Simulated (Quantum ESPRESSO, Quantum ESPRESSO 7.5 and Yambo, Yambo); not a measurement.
# MgF2 (Sellaite): G0W0 on several meshes in Yambo

Wanted: mesh dependence of G0W0 for MgF2 (Sellaite).

Method: PBE and many-body steps on it, plane waves, in Quantum ESPRESSO 7.5 and Yambo 5.3.0.

## (1) Starting point

The structure is tetragonal, space group P4_2/mnm (No. 136). Conventional cell: a = 4.625 Å, b = 4.625 Å, c = 3.052 Å, α = 90.00°, β = 90.00°, γ = 90.00°. Nearest to Mg lie 6 F at 1.98 to 2.00 Å. F has 3 Mg at 1.98 to 2.00 Å nearest. Farther neighbours and most contacts between anions are not listed.

The cell and positions come from the Crystallography Open Database and are kept as given unless a step says otherwise.

## (2) Empty states on the mesh, 2×2×2 mesh, 92 bands

This step: Quantum ESPRESSO 7.5; DFT, PBE, plane waves, norm-conserving pseudopotentials.

The sums over transitions need many empty states on a uniform mesh; this step solves for them.

pw.in

```
&control
  calculation = 'nscf'
  prefix = 'x'
  outdir = 'o'
  pseudo_dir = 'pseudo'
/
&system
  ibrav = 0
  nat = 6
  ntyp = 2
  ecutwfc = 76.0
  nbnd = 92
  force_symmorphic = .true.
/
&electrons
  conv_thr = 1e-9
  electron_maxstep = 80
  diago_full_acc = .true.
  diago_thr_init = 5e-6
/
ATOMIC_SPECIES
  Mg 24.305 Mg.upf
  F 18.998 F.upf
CELL_PARAMETERS angstrom
  4.6250000000 0.0000000000 0.0000000000
  0.0000000000 4.6250000000 0.0000000000
  0.0000000000 0.0000000000 3.0520000000
ATOMIC_POSITIONS crystal
  Mg 0.0000000000 0.0000000000 0.0000000000
  Mg 0.5000000000 0.5000000000 0.5000000000
  F 0.3030000000 0.3030000000 0.0000000000
  F 0.1970000000 0.8030000000 0.5000000000
  F 0.6970000000 0.6970000000 0.0000000000
  F 0.8030000000 0.1970000000 0.5000000000
K_POINTS automatic
  2 2 2 0 0 0
```

Run with:

```sh
> OMP_NUM_THREADS=1 mpirun -n 8 pw.x -nk 4 -in pw.in > pw.out
```

What it wrote:

```text
Program PWSCF v.7.5 starts

     This program is part of the open-source Quantum ESPRESSO suite
     for quantum simulation of materials; please cite
         "P. Giannozzi et al., J. Phys.:Condens. Matter 21 395502 (2009);
         "P. Giannozzi et al., J. Phys.:Condens. Matter 29 465901 (2017);
         "P. Giannozzi et al., J. Chem. Phys. 152 154105 (2020);
     in publications or presentations arising from this work. More details at

     Atomic positions and unit cell read from directory:
     o/x.save/

     Message from routine setup:
[...]
k = 0.0000-0.5000 0.0000 (  4916 PWs)   bands (ev):

[...]
49.7804  49.7804  51.4101  51.4101  54.6525  54.6525  54.7448  54.7448
    55.0992  55.0992  57.1823  57.1823  57.2566  57.2566  58.9533  58.9533
    60.0217  60.0217  61.9751  61.9751

          k = 0.0000-0.5000-0.7577 (  4924 PWs)   bands (ev):

     [... further k-points ...]

     highest occupied, lowest unoccupied level (ev):     2.4127    9.5641

     XML data file, pseudopotentials, collected wavefunctions

=------------------------------------------------------------------------------=
   JOB DONE.
=------------------------------------------------------------------------------=
```

It took 3.5 s on 8 MPI ranks of Arm Neoverse V2, shared host; peak memory 0.53 GiB.

This step gave:

* gap: 7.151 eV
* k of the valence top: 0, 0, 0
* k of the conduction bottom: 0, 0, 0
* least direct gap: 7.151 eV
* k points computed: 6
* lowest point of the top converged band, above the valence top: 55.7057 eV

On this mesh the gap is 7.151 eV.

The density comes from a self-consistent run that is not shown.

## (3) Conversion and set-up

This step: Yambo 5.3.0; conversion and set-up on PBE, plane waves, norm-conserving pseudopotentials.

The states are converted to the many-body program's format and the q mesh is built.

Run with:

```sh
> (cd o/x.save; p2y > p2y.log; mv SAVE ../..); yambo > setup.log
```

What it wrote:

```text
 Yambo, version 5.3.0

 [02] CORE Variables Setup
 =========================

  [02.01] Unit cells
  ==================

  Cell kind             :  Unknown
  Atoms in the cell     :  Mg  F
  number of Mg atoms    :  2
  number of F  atoms    :   4

  List of atomic masses
  Mass of Mg    :  24.30500
  Mass of F     :  18.99800

  List of atomic coordinates    : [cc]
  Mg1       :  0.000000  0.000000  0.000000  order 1
  Mg2       :  4.369992  4.369992  2.883722  order 2
  F1       :  2.648215  2.648215  0.000000  order 3
  F2       :  1.721777  7.018207  2.883722  order 4
[...]
==========================================

 IBZ Q-points                                      :   6
 BZ  Q-points                                      :   8

 K/Q-points units:
 rlu = crystal or reduced units; cc = cartesian coordinates; iku = interal k-units

 Q [1]          [rlu]:  0.000000  0.000000  0.000000
 Q [2]          [rlu]:  0.000000  0.000000 -0.500000
 Q [3]          [rlu]:  0.000000 -0.500000  0.000000
 Q [4]          [rlu]:  0.000000 -0.500000 -0.500000
 Q [5]          [rlu]: -0.500000 -0.500000  0.000000
 Q [6]          [rlu]: -0.500000 -0.500000 -0.500000

  [03.01] X indexes
  =================

   [03.01.01] Sigma indexes
   ========================

 [06] Game Over & Game summary
```

## (4) 2×2×2

G0W0 replaces the xc potential by the self-energy, built once from these orbitals. Only a window of levels is corrected, while the sums run over the empty bands that the input names.

This step: G0W0 on PBE, plane waves, norm-conserving pseudopotentials.

gw13.in

```
HF_and_locXC
gw0
dyson
ppa
em1d
rim_cut
RandQpts= 1000000
RandGvec= 1 RL
EXXRLvcs= 76 Ry
VXCRLvcs= 304 Ry
Chimod= "HARTREE"
% BndsRnXp
 1 | 92 |
%
NGsBlkXp= 9 Ry
% LongDrXp
 1 | 1 | 1 |
%
% GbndRnge
 1 | 92 |
%
DysSolver= "n"
ExtendOut
PPAPntXp= 27.21138 eV
% QPkrange
 1 | 1 | 23 | 26 |
%
```

Run with:

```sh
> OMP_NUM_THREADS=2 mpirun -n 4 yambo -F gw13.in -J gw13 -C gw13 > gw13.log
```

What it wrote:

```text
 Yambo, version 5.3.0

 [02] CORE Variables Setup
 =========================

  [... cell, symmetries and grids as in the set-up ...]

  [02.05] Energies & Occupations
  ==============================

  [X] === General ===
  [X] Electronic Temperature                        :  0.000000  0.000000 [eV K]
  [X] Bosonic    Temperature                        :  0.000000  0.000000 [eV K]
  [X] Finite Temperature mode                       : no
  [X] El. density                                   :  0.73525E+24 [cm-3]
  [X] Fermi Level                                   :  2.412679 [eV]

  [X] === Gaps and Widths ===
  [X] Conduction Band Min                           :  7.151456 [eV]
  [X] Valence Band Max                              :  0.000000 [eV]
  [X] Filled Bands                                  :  24
  [X] Empty Bands                                   :   25   92
  [X] Direct Gap                                    :  7.151456 [eV]
  [X] Direct Gap localized at k                     :  1
  [X] Indirect Gap                                  :  7.151456 [eV]
  [X] Indirect Gap between kpts                     :  1  1
  [X] Last valence band width                       :  0.845482 [eV]
  [X] 1st conduction band width                     :  6.210615 [eV]

 [03] Transferred momenta grid and indexing
 ==========================================

 IBZ Q-points                                      :   6
 BZ  Q-points                                      :   8

 K/Q-points units:
 rlu = crystal or reduced units; cc = cartesian coordinates; iku = interal k-units

 Q [1]          [rlu]:  0.000000  0.000000  0.000000
 Q [2]          [rlu]:  0.000000  0.000000 -0.500000
 Q [3]          [rlu]:  0.000000 -0.500000  0.000000
 Q [4]          [rlu]:  0.000000 -0.500000 -0.500000
 Q [5]          [rlu]: -0.500000 -0.500000  0.000000
 Q [6]          [rlu]: -0.500000 -0.500000 -0.500000

 [04] Coloumb potential Random Integration (RIM)
 ===============================================

  [04.01] RIM initialization
  ==========================

  * Diagonal components only detected *

  8 x (sBL volume)        :  0.563034 [a.u.]
  sBZ random points       :  1000000
  Points outside the sBZ  :   7992674
  RL volume               :  0.563034 [a.u.]
  Integrated volume       :  0.563551 [a.u.]

  [04.02] RIM integrals
  =====================

  Gamma point sphere radius             :  0.149783 [a.u.]
  Points outside the sphere             :   799783
  [Int_sBZ(q=0) 1/q^2]*(Vol_sBZ)^(-1/3) =:  7.529500
                                 should be <:  7.795600

  Summary of Coulomb integrals for non-metallic bands |Q|[au] RIM/Bare

  Q [1] 0.100000E-4 0.965865 * Q [3] 0.359451 0.948430
  Q [5] 0.508340 0.992136 * Q [2] 0.544711 1.183060
  Q [4] 0.652622 1.093906 * Q [6] 0.745064 1.055038

 [05] Dipoles
 ============

  [05.01] Setup: observables and procedures
  =========================================

  [WARNING] [x,Vnl] slows the Dipoles computation. To neglect it rename the ns.kb_pp file

 [06] Dynamic Dielectric Matrix (PPA)
 ====================================

 [WR./gw13//ndb.pp]--------------------------------------------------------------
  Brillouin Zone Q/K grids (IBZ/BZ)                :   6   8   6   8
  RL vectors                                       :   6217 [WF]
  Coulomb cutoff potential                         : none
  Electronic Temperature                           :  0.000000 [K]
  Bosonic    Temperature                           :  0.000000 [K]
  PPA    diel. fun.  energies                      : Perdew, Burke & Ernzerhof(X)+Perdew, Burke & Ernzerhof(C)
  wavefunctions                                    : Perdew, Burke & Ernzerhof(X)+Perdew, Burke & Ernzerhof(C)
  Global Gauge                                     : length
  X matrix size                                    :  201
  X band range                                     :    1   92
  X e/h energy range                               : -1.000000 -1.000000 [eV]
  X Time ordering                                  : R
  X Hxc Kernel                                     : HARTREE
  X Drude frequency                                :  0.000000  0.000000
  X poles                                          :  100.0000 [o/o]
  RL vectors in the sum                            :   6217
  [r,Vnl] included                                 : yes
  Field direction                                  :  0.577350E-5  0.577350E-5  0.577350E-5
  BZ energy Double Grid                            : no
  BZ energy DbGd points                            : 0
  BZ Q point size factor                           : -1.000000
  X Optical Averaged directions                    : none

 [07] Local Exchange-Correlation + Non-Local Fock
 ================================================

 [VXC] Plane waves :   39381
 [EXS] Plane waves :   4937

 QP @ state[ 1 ] K range:  1  1
 QP @ state[ 1 ] b range:  23  26

 [xc] Functional : Perdew, Burke & Ernzerhof(X)+Perdew, Burke & Ernzerhof(C)
 [xc] LIBXC used to calculate xc functional
  PP Number of Atomic Species                      :  2
  NLCC RL compoments                               :   39381
  PP Number of Atomic Species                      :  2
  NLCC RL compoments                               :   39381

 [xc] E_xc :  -34.73208 [Ha]
      E_xc :  -69.46416 [Ry]

  Local XC kind (lXC) : Perdew, Burke & Ernzerhof(X)+Perdew, Burke & Ernzerhof(C)
  Non-Local XC kind (nlXC) : Hartree-Fock

  Corrections @ K [1] :  [eV]
 <23|nlXC|23> = -30.57663 -0.20556E-16 <23|lXC|23> = -23.18246 -0.18882E-15
 <24|nlXC|24> = -30.73688  0.16970E-16 <24|lXC|24> = -23.23271  0.000000
 <25|nlXC|25> = -6.431784  0.43743E-17 <25|lXC|25> = -11.02679  0.18882E-15
 <26|nlXC|26> = -4.930800  0.57778E-19 <26|lXC|26> = -10.18173 -0.18882E-15

 [08] Dyson equation: Newton solver
 ==================================

  [08.01] G0W0 (W PPA)
  ====================

  [  GW  ] Bands range     :    1   92
  [GW/PPA] G damping       :  0.100000 [eV]

  QP @ state[ 1 ] K range:  1  1
  QP @ state[ 1 ] b range:  23  26

   Sc/G bands                                       :    1   92
   Sc/G damping                                     :  0.100000 ev
   Sc bands terminator                              : no
   Sx RL components                                 :   4937

   QP @ state[ 1 ] K range                          :  1  1
   QP @ state[ 1 ] b range                          :  23  26
   GF energies kind                                 : Perdew, Burke & Ernzerhof(X)+Perdew, Burke & Ernzerhof(C)
   GF WF`s kind                                     : Perdew, Burke & Ernzerhof(X)+Perdew, Burke & Ernzerhof(C)
   Xs energies kind                                 : Perdew, Burke & Ernzerhof(X)+Perdew, Burke & Ernzerhof(C)
   Xs WF`s kind                                     : Perdew, Burke & Ernzerhof(X)+Perdew, Burke & Ernzerhof(C)

 [11] Game Over & Game summary
```

This step gave:

```
G0W0 gap on the points computed              : 11.08 eV
starting gap on the mesh                     : 7.151 eV
k of the valence top                         : 0, 0, 0
k of the conduction bottom                   : 0, 0, 0
least direct G0W0 gap on the computed points : 11.08 eV
Z at the valence top                         : 0.8346
Z at the conduction bottom                   : 0.8995
```

The gap on the mesh goes from 7.15 eV to 11.08 eV, a correction of +3.93 eV.

## (5) Empty states on the mesh, 2×2×4 mesh, 92 bands

This step: Quantum ESPRESSO 7.5; DFT, PBE, plane waves, norm-conserving pseudopotentials.

pw.in: that of step 2 with these lines changed.

```diff
@@ -35,2 +35,2 @@
 K_POINTS automatic
-  2 2 2 0 0 0
+  2 2 4 0 0 0
```

Run with:

```sh
> OMP_NUM_THREADS=1 mpirun -n 8 pw.x -nk 4 -in pw.in > pw.out
```

What it wrote:

```text
[banner, memory and clock lines left out]
Program PWSCF v.7.5 starts

     Atomic positions and unit cell read from directory:
     o/x.save/

     Message from routine setup:
     using ibrav=0 with symmetry is DISCOURAGED, use correct ibrav instead

     bravais-lattice index     =            0
     lattice parameter (alat)  =       8.7400  a.u.
     unit-cell volume          =     440.5595 (a.u.)^3
     number of atoms/cell      =            6
     number of atomic types    =            2
     number of electrons       =        48.00
[...]
59.5526  61.3492  62.3394  62.3394

          k = 0.0000 0.0000 0.3788 (  4904 PWs)   bands (ev):

[...]
59.7524  60.1759  60.6917  61.6825

          k = 0.0000 0.0000-0.7577 (  4944 PWs)   bands (ev):

[...]
49.0146  49.0146  49.1009  49.1009  52.5632  52.5632  53.6891  53.6891
    54.4676  54.4676  57.2403  57.2403  59.2948  59.2948  61.2221  61.2221
    61.2783  61.2783  62.2448  62.2448

          k = 0.0000-0.5000 0.0000 (  4916 PWs)   bands (ev):

     [... further k-points ...]

     highest occupied, lowest unoccupied level (ev):     2.4127    9.5641

     XML data file, pseudopotentials, collected wavefunctions
```

The job ended after 4.8 s (8 MPI ranks; peak memory 0.53 GiB).

Numbers from this step:

| Quantity | Value |
| --- | --- |
| gap | 7.151 eV |
| k of the valence top | 0, 0, 0 |
| k of the conduction bottom | 0, 0, 0 |
| least direct gap | 7.151 eV |
| k points computed | 9 |
| lowest point of the top converged band, above the valence top | 55.7057 eV |

On this mesh the gap is 7.151 eV.

## (6) Conversion and set-up

This step: Yambo 5.3.0; conversion and set-up on PBE, plane waves, norm-conserving pseudopotentials.

Run with:

```sh
> (cd o/x.save; p2y > p2y.log; mv SAVE ../..); yambo > setup.log
```

What it wrote:

```text
 Yambo, version 5.3.0

 [02] CORE Variables Setup
 =========================

  [02.01] Unit cells
  ==================

  Cell kind             :  Unknown
  Atoms in the cell     :  Mg  F
  number of Mg atoms    :  2
  number of F  atoms    :   4

  List of atomic masses
  Mass of Mg    :  24.30500
  Mass of F     :  18.99800

  List of atomic coordinates    : [cc]
  Mg1       :  0.000000  0.000000  0.000000  order 1
  Mg2       :  4.369992  4.369992  2.883722  order 2
  F1       :  2.648215  2.648215  0.000000  order 3
  F2       :  1.721777  7.018207  2.883722  order 4
[...]
==========================================

 IBZ Q-points                                      :   9
 BZ  Q-points                                      :  16

 K/Q-points units:
 rlu = crystal or reduced units; cc = cartesian coordinates; iku = interal k-units

 Q [1]          [rlu]:  0.000000  0.000000  0.000000
 Q [2]          [rlu]:  0.000000  0.000000  0.250000
 Q [3]          [rlu]:  0.000000  0.000000 -0.500000
[...]
Q [8]          [rlu]: -0.500000 -0.500000  0.250000
 Q [9]          [rlu]: -0.500000 -0.500000 -0.500000

  [03.01] X indexes
  =================

   [03.01.01] Sigma indexes
   ========================

 [06] Game Over & Game summary
```

## (7) 2×2×4

This step: G0W0 on PBE, plane waves, norm-conserving pseudopotentials.

gw14.in

```
HF_and_locXC
gw0
dyson
ppa
em1d
rim_cut
RandQpts= 1000000
RandGvec= 1 RL
EXXRLvcs= 76 Ry
VXCRLvcs= 304 Ry
Chimod= "HARTREE"
% BndsRnXp
 1 | 92 |
%
NGsBlkXp= 9 Ry
% LongDrXp
 1 | 1 | 1 |
%
% GbndRnge
 1 | 92 |
%
DysSolver= "n"
ExtendOut
PPAPntXp= 27.21138 eV
% QPkrange
 1 | 1 | 23 | 26 |
%
```

Run with:

```sh
> OMP_NUM_THREADS=2 mpirun -n 4 yambo -F gw14.in -J gw14 -C gw14 > gw14.log
```

What it wrote:

```text
 Yambo, version 5.3.0

 [02] CORE Variables Setup
 =========================

  [... cell, symmetries and grids as in the set-up ...]

  [02.05] Energies & Occupations
  ==============================

  [X] === General ===
  [X] Electronic Temperature                        :  0.000000  0.000000 [eV K]
  [X] Bosonic    Temperature                        :  0.000000  0.000000 [eV K]
  [X] Finite Temperature mode                       : no
  [X] El. density                                   :  0.73525E+24 [cm-3]
  [X] Fermi Level                                   :  2.412679 [eV]

  [X] === Gaps and Widths ===
  [X] Conduction Band Min                           :  7.151456 [eV]
  [X] Valence Band Max                              :  0.000000 [eV]
  [X] Filled Bands                                  :  24
  [X] Empty Bands                                   :   25   92
  [X] Direct Gap                                    :  7.151456 [eV]
  [X] Direct Gap localized at k                     :  1
  [X] Indirect Gap                                  :  7.151456 [eV]
  [X] Indirect Gap between kpts                     :  1  1
  [X] Last valence band width                       :  0.845482 [eV]
  [X] 1st conduction band width                     :  6.210615 [eV]

 [03] Transferred momenta grid and indexing
 ==========================================

 IBZ Q-points                                      :   9
 BZ  Q-points                                      :  16

 K/Q-points units:
 rlu = crystal or reduced units; cc = cartesian coordinates; iku = interal k-units

 Q [1]          [rlu]:  0.000000  0.000000  0.000000
 Q [2]          [rlu]:  0.000000  0.000000  0.250000
 Q [3]          [rlu]:  0.000000  0.000000 -0.500000
[...]
================================================

 [VXC] Plane waves :   39381
 [EXS] Plane waves :   4937

 QP @ state[ 1 ] K range:  1  1
 QP @ state[ 1 ] b range:  23  26

 [xc] Functional : Perdew, Burke & Ernzerhof(X)+Perdew, Burke & Ernzerhof(C)
 [xc] LIBXC used to calculate xc functional
  PP Number of Atomic Species                      :  2
  NLCC RL compoments                               :   39381
  PP Number of Atomic Species                      :  2
  NLCC RL compoments                               :   39381

 [xc] E_xc :  -34.71769 [Ha]
      E_xc :  -69.43538 [Ry]

  Local XC kind (lXC) : Perdew, Burke & Ernzerhof(X)+Perdew, Burke & Ernzerhof(C)
  Non-Local XC kind (nlXC) : Hartree-Fock

  Corrections @ K [1] :  [eV]
 <23|nlXC|23> = -30.60011 -0.20423E-17 <23|lXC|23> = -23.18017  0.000000
 <24|nlXC|24> = -30.75596  0.17369E-16 <24|lXC|24> = -23.23035  0.37763E-15
 <25|nlXC|25> = -6.522435  0.20460E-17 <25|lXC|25> = -11.04221 -0.18882E-15
 <26|nlXC|26> = -5.017724 -0.11105E-17 <26|lXC|26> = -10.20808 -0.94408E-16

 [08] Dyson equation: Newton solver
 ==================================

  [08.01] G0W0 (W PPA)
  ====================

  [  GW  ] Bands range     :    1   92
  [GW/PPA] G damping       :  0.100000 [eV]

  QP @ state[ 1 ] K range:  1  1
  QP @ state[ 1 ] b range:  23  26

   Sc/G bands                                       :    1   92
   Sc/G damping                                     :  0.100000 ev
   Sc bands terminator                              : no
   Sx RL components                                 :   4937

   QP @ state[ 1 ] K range                          :  1  1
   QP @ state[ 1 ] b range                          :  23  26
   GF energies kind                                 : Perdew, Burke & Ernzerhof(X)+Perdew, Burke & Ernzerhof(C)
   GF WF`s kind                                     : Perdew, Burke & Ernzerhof(X)+Perdew, Burke & Ernzerhof(C)
   Xs energies kind                                 : Perdew, Burke & Ernzerhof(X)+Perdew, Burke & Ernzerhof(C)
   Xs WF`s kind                                     : Perdew, Burke & Ernzerhof(X)+Perdew, Burke & Ernzerhof(C)

 [11] Game Over & Game summary
```

This step gave:

```yaml
g0w0_gap_on_the_points_computed: 11.08 eV
starting_gap_on_the_mesh: 7.151 eV
k_of_the_valence_top: 0, 0, 0
k_of_the_conduction_bottom: 0, 0, 0
least_direct_g0w0_gap_on_the_computed_points: 11.08 eV
z_at_the_valence_top: 0.8342
z_at_the_conduction_bottom: 0.9012
```

Against G0W0 in Yambo (2×2×2 mesh, 92 bands, screening to 122.5 eV, Godby-Needs plasmon pole), the gap moves by +0.001 eV.

(Part 1 of 2 ends here.)

[Paths, hosts, dates, memory and timing lines, banners, echoed tables and standing remarks are left out of the program output.]

[Logs are printed without paths, hosts, clocks, repeated set-up lines and the standing remarks that a program may print on its own settings, such as how far it seeks lower states.]

[Runs of the session that timed out or met a known fault of the program may be left out.]

[Hosts, paths, dates, database ids (printed as entryN), source tags and the programs' standing remarks are cut or masked in the printed files.]
